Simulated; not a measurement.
# Levels of theory for the phonons of MgB2 (P6/mmm), part 2 of 2

Which level is worth its cost for the vibrations of MgB2 (P6/mmm)?

DFT PBEsol, scalar-relativistic, plane waves, PAW; PAW set soft_1 (the session's first sound run).

So far, highest optical mode at the zone centre (no LO-TO term) (cm⁻¹): step 4 (phonons at this level, cutoff 420 eV, level PBEsol, PAW …) 692; step 6 (LDA, PAW; PAW set soft_1, cell volume -3.0 %) 708; step 8 (PBE, PAW; PAW set soft_1, cell volume +1.5 %) 686; step 10 (PBE+D3(BJ), PAW; PAW set soft_1, cell volume -1.9 %) 701.

## 11. Relaxation at the next level, cutoff 500 eV, level r2SCAN, PAW; PAW set soft 1

The meta-GGA r2SCAN uses the kinetic energy density and often gives cells nearer experiment than a GGA. The cell is relaxed at this level first, starting from the base cell; the level goes from PBEsol, PAW; PAW set soft_1 to r2SCAN, PAW; PAW set soft_1, with a cutoff of 500 eV.

This step: DFT r2SCAN, scalar-relativistic, plane waves, PAW; PAW set soft_1.

The input, input.yaml:

```yaml
crystal:
  lattice:
    - [3.0620590484, 0.0, 0.0]
    - [-1.5310295242, 2.6518209238, 0.0]
    - [0.0, 0.0, 3.5030837049]
  atoms:
    - { symbol: Mg, position: [0.0, 0.0, 0.0] }
    - { symbol: B, position: [0.3333333333, 0.6666666667, 0.5] }
    - { symbol: B, position: [0.6666666667, 0.3333333333, 0.5] }
kpoints:
  mp_grid: { grid: [15, 15, 12] }
hamiltonian:
  xc: r2scan
  pseudopotentials: { kind: paw, paw: { folder: soft_1 } }
scf:
  occupations: { method: methfessel_paxton, width: 0.2 }
output:
  forces: true
  stress: true
  eigenvalues: true
relax:
  adjacent_minimum: "off"
  f_tol: 0.001
  max_steps: 60
  cell: { stress_tol: 0.01 }
```

The run is started by

```
$ dft run input.yaml --threads 4 --pin off --max-ram 16384MiB --backend cpu --events-out ev --progress --plain --runs-dir out
```

Elapsed: 10 s, on 4 threads of Arm Neoverse V1, shared host; peak memory 0.45 GiB.

Relaxation path:

```tsv
step	energy less that of the first step (eV)	largest force component (eV/Å)	pressure (GPa)	volume (Å³)
1	0.0000	0.0000	1.15	28.45
2	-0.0009	0.0000	0.38	28.61
3	-0.0009	0.0000	-0.05	28.69
4	-0.0009	0.0000	0.00	28.68
5*	-0.0010	0.0000	0.00	28.68
```

Relaxation steps marked * repeat the geometry before them on a plane-wave basis chosen anew for their cell, so energy and pressure can jump there.

Forces are held to the 24 operations that the run works with; a distortion that breaks them can't arise in this run.

```tsv
conventional cell, symmetrised	before	after	change
a (Å)	3.062	3.067	+0.2 %
b (Å)	3.062	3.067	+0.2 %
c (Å)	3.503	3.521	+0.5 %
volume (Å³/atom)	9.48	9.56	+0.8 %
```

The relaxed structure:

```cif
data_structure
_symmetry_space_group_name_H-M 'P 1'
_symmetry_Int_Tables_number 1
_cell_length_a 3.0667
_cell_length_b 3.0667
_cell_length_c 3.5213
_cell_angle_alpha 90.000
_cell_angle_beta 90.000
_cell_angle_gamma 120.000
_cell_volume 28.68
loop_
_atom_site_label
_atom_site_type_symbol
_atom_site_fract_x
_atom_site_fract_y
_atom_site_fract_z
_atom_site_occupancy
Mg1 Mg 0.00000 0.00000 0.00000 1
B2 B 0.33333 0.66667 0.50000 1
B3 B 0.66667 0.33333 0.50000 1
```

The volume is 9.56 Å³/atom, +0.8 % against the base level.

## 12. Phonons at this level, cutoff 500 eV, level r2SCAN, PAW; PAW set soft 1

input.yaml, the sections that differ from step 11:

```yaml
crystal:
  lattice:
    - [3.0666771547, 0.0, 0.0]
    - [-1.5333385774, 2.6558203212, 0.0]
    - [0.0, 0.0, 3.5212562019]
  atoms:
    - { symbol: Mg, position: [0.0, 0.0, 0.0] }
    - { symbol: B, position: [0.3333333333, 0.6666666667, 0.5] }
    - { symbol: B, position: [0.6666666667, 0.3333333333, 0.5] }
output:
  eigenvalues: true
phonons:
  method: dfpt
# kpoints, hamiltonian, scf: as in step 11
# relax: removed
```

Wall time 88 s (4 threads); peak memory 1.4 GiB.

Patterns of degenerate modes are one choice out of their space. The modes at Γ (shares of kinetic energy by element, %):

```tsv
mode	frequency (cm⁻¹)	symmetry	Mg %	B %
1	0.0	acoustic	53	47
2	0.0	acoustic	53	47
3	0.0	acoustic	53	47
4	339.6	E1u	47	53
5	339.6	E1u	47	53
6	403.1	A2u	47	53
7	573.9	E2g	0	100
8	573.9	E2g	0	100
9	707.7	B1g	0	100
```

The highest optical mode at the zone centre (no LO-TO term) is 707.7 cm⁻¹, +16.1 cm⁻¹ against the base run, at a volume +0.8 % from the base. Acoustic zeros apart, the lowest mode solved is real, 340 cm⁻¹.

## 13. Side by side

Times are for 4 threads of Arm Neoverse V1, shared host. The runs compared:

```tsv
no.	level	highest optical mode at the zone centre (no LO-TO term) (cm⁻¹)	volume per atom (Å³)	lowest optical zone-centre mode (cm⁻¹)	time	memory (GiB)
1	PBEsol, PAW; PAW set soft_1	691.7	9.482	339.1	15 s	0.71
2	LDA, PAW; PAW set soft_1	708.4	9.197	346.3	15 s	0.69
3	PBE, PAW; PAW set soft_1	686.2	9.626	329.5	15 s	0.71
4	PBE+D3(BJ), PAW; PAW set soft_1	701.2	9.304	350.2	15 s	0.70
5	r2SCAN, PAW; PAW set soft_1	707.7	9.560	339.6	88 s	1.4
```

## 14. The ladder

All rungs together, with their cost.

Cost is the CPU time of the rung's last relaxation and its phonon run. Ladder, by row:

```tsv
level	volume (Å³/atom)	gap on mesh (eV)	highest optical mode at Γ (cm⁻¹)	lowest solved mode, acoustic zeros apart (cm⁻¹)	highest frequency (cm⁻¹)	zero-point energy (eV/cell)	mean ε∞	core-minutes
PBEsol, PAW; PAW set soft_1	9.482	0	691.7	339.1	–	–	–	1.2
LDA, PAW; PAW set soft_1	9.197	0	708.4	346.3	–	–	–	1.4
PBE, PAW; PAW set soft_1	9.626	0	686.2	329.5	–	–	–	1.5
PBE+D3(BJ), PAW; PAW set soft_1	9.304	0	701.2	350.2	–	–	–	1.5
r2SCAN, PAW; PAW set soft_1	9.56	0	707.7	339.6	–	–	–	6.4
```

## 15. What came out

| Item | Value |
| --- | --- |
| highest optical mode at the zone centre (no LO-TO term), PBEsol, PAW; PAW set soft_1 | 692 cm⁻¹ |
| highest optical mode at the zone centre (no LO-TO term), LDA, PAW; PAW set soft_1 | 708 cm⁻¹ |
| highest optical mode at the zone centre (no LO-TO term), PBE, PAW; PAW set soft_1 | 686 cm⁻¹ |
| highest optical mode at the zone centre (no LO-TO term), PBE+D3(BJ), PAW; PAW set soft_1 | 701 cm⁻¹ |
| highest optical mode at the zone centre (no LO-TO term), r2SCAN, PAW; PAW set soft_1 | 708 cm⁻¹ |

**Reading.** By the CPU time of the phonon run, the cheapest rung within 2 % of the dearest one (r2SCAN, PAW; PAW set soft_1, 708 cm⁻¹) in this frequency is LDA, PAW; PAW set soft_1 (708 cm⁻¹). Cost alone does not say which rung is right; that takes a measurement or a higher method. Across the rungs the highest optical mode at the zone centre (no LO-TO term) spans 686 cm⁻¹ (PBE, PAW; PAW set soft_1) to 708 cm⁻¹ (LDA, PAW; PAW set soft_1), a spread of 3.2 % of the base value, while the cell spans 9.20 (LDA, PAW; PAW set soft_1) to 9.63 Å³/atom (PBE, PAW; PAW set soft_1). The phonon runs cost from 55 s (LDA, PAW; PAW set soft_1) to 5.7 min (r2SCAN, PAW; PAW set soft_1) of CPU time. The lowest optical mode at Γ spans 330 cm⁻¹ (PBE, PAW; PAW set soft_1) to 350 cm⁻¹ (PBE+D3(BJ), PAW; PAW set soft_1). With no gap, or one that is small against the smearing, the frequencies hang on the k mesh and the smearing, most of all near Kohn anomalies. The PAW files were made for PBE and serve the other functionals too. In the phonons the program treats the change of the C6 weights of the dispersion term with coordination only in part. These are harmonic frequencies at zero temperature: anharmonic shifts, linewidths and thermal expansion are left out.

Calculation against experiment:

| quantity | measured | PBEsol, PAW; PAW set soft_1 | LDA, PAW; PAW set soft_1 | PBE, PAW; PAW set soft_1 | PBE+D3(BJ), PAW; PAW set soft_1 | r2SCAN, PAW; PAW set soft_1 |
| --- | --- | --- | --- | --- | --- | --- |
| Raman mode, E2g boron stretching mode … (cm⁻¹) | 635 | 591 (-7.0 %) | 596 (-6.1 %) | 570 (-10.3 %) | 600 (-5.5 %) | 574 (-9.6 %) |

Measured values from arxiv:0710.2801 (2007).

Verdict: For the Raman mode, of the levels listed nearest comes PBE+D3(BJ), PAW; PAW set soft_1 (-5.5 %, fair agreement) and farthest PBE, PAW; PAW set soft_1 (-10.3 %, a clear miss). The grades are ours: good and fair within 3 and 7 % for the Raman mode. For Raman mode the calculation has a static lattice, without zero-point motion or thermal expansion (measured at up to 300 K).

[Logs are printed without paths, hosts, clocks, repeated set-up lines and the standing remarks that a program may print on its own settings, such as how far it seeks lower states.]

[Hosts, paths, dates, database ids (printed as entryN), source tags and the programs' standing remarks are cut or masked in the printed files.]
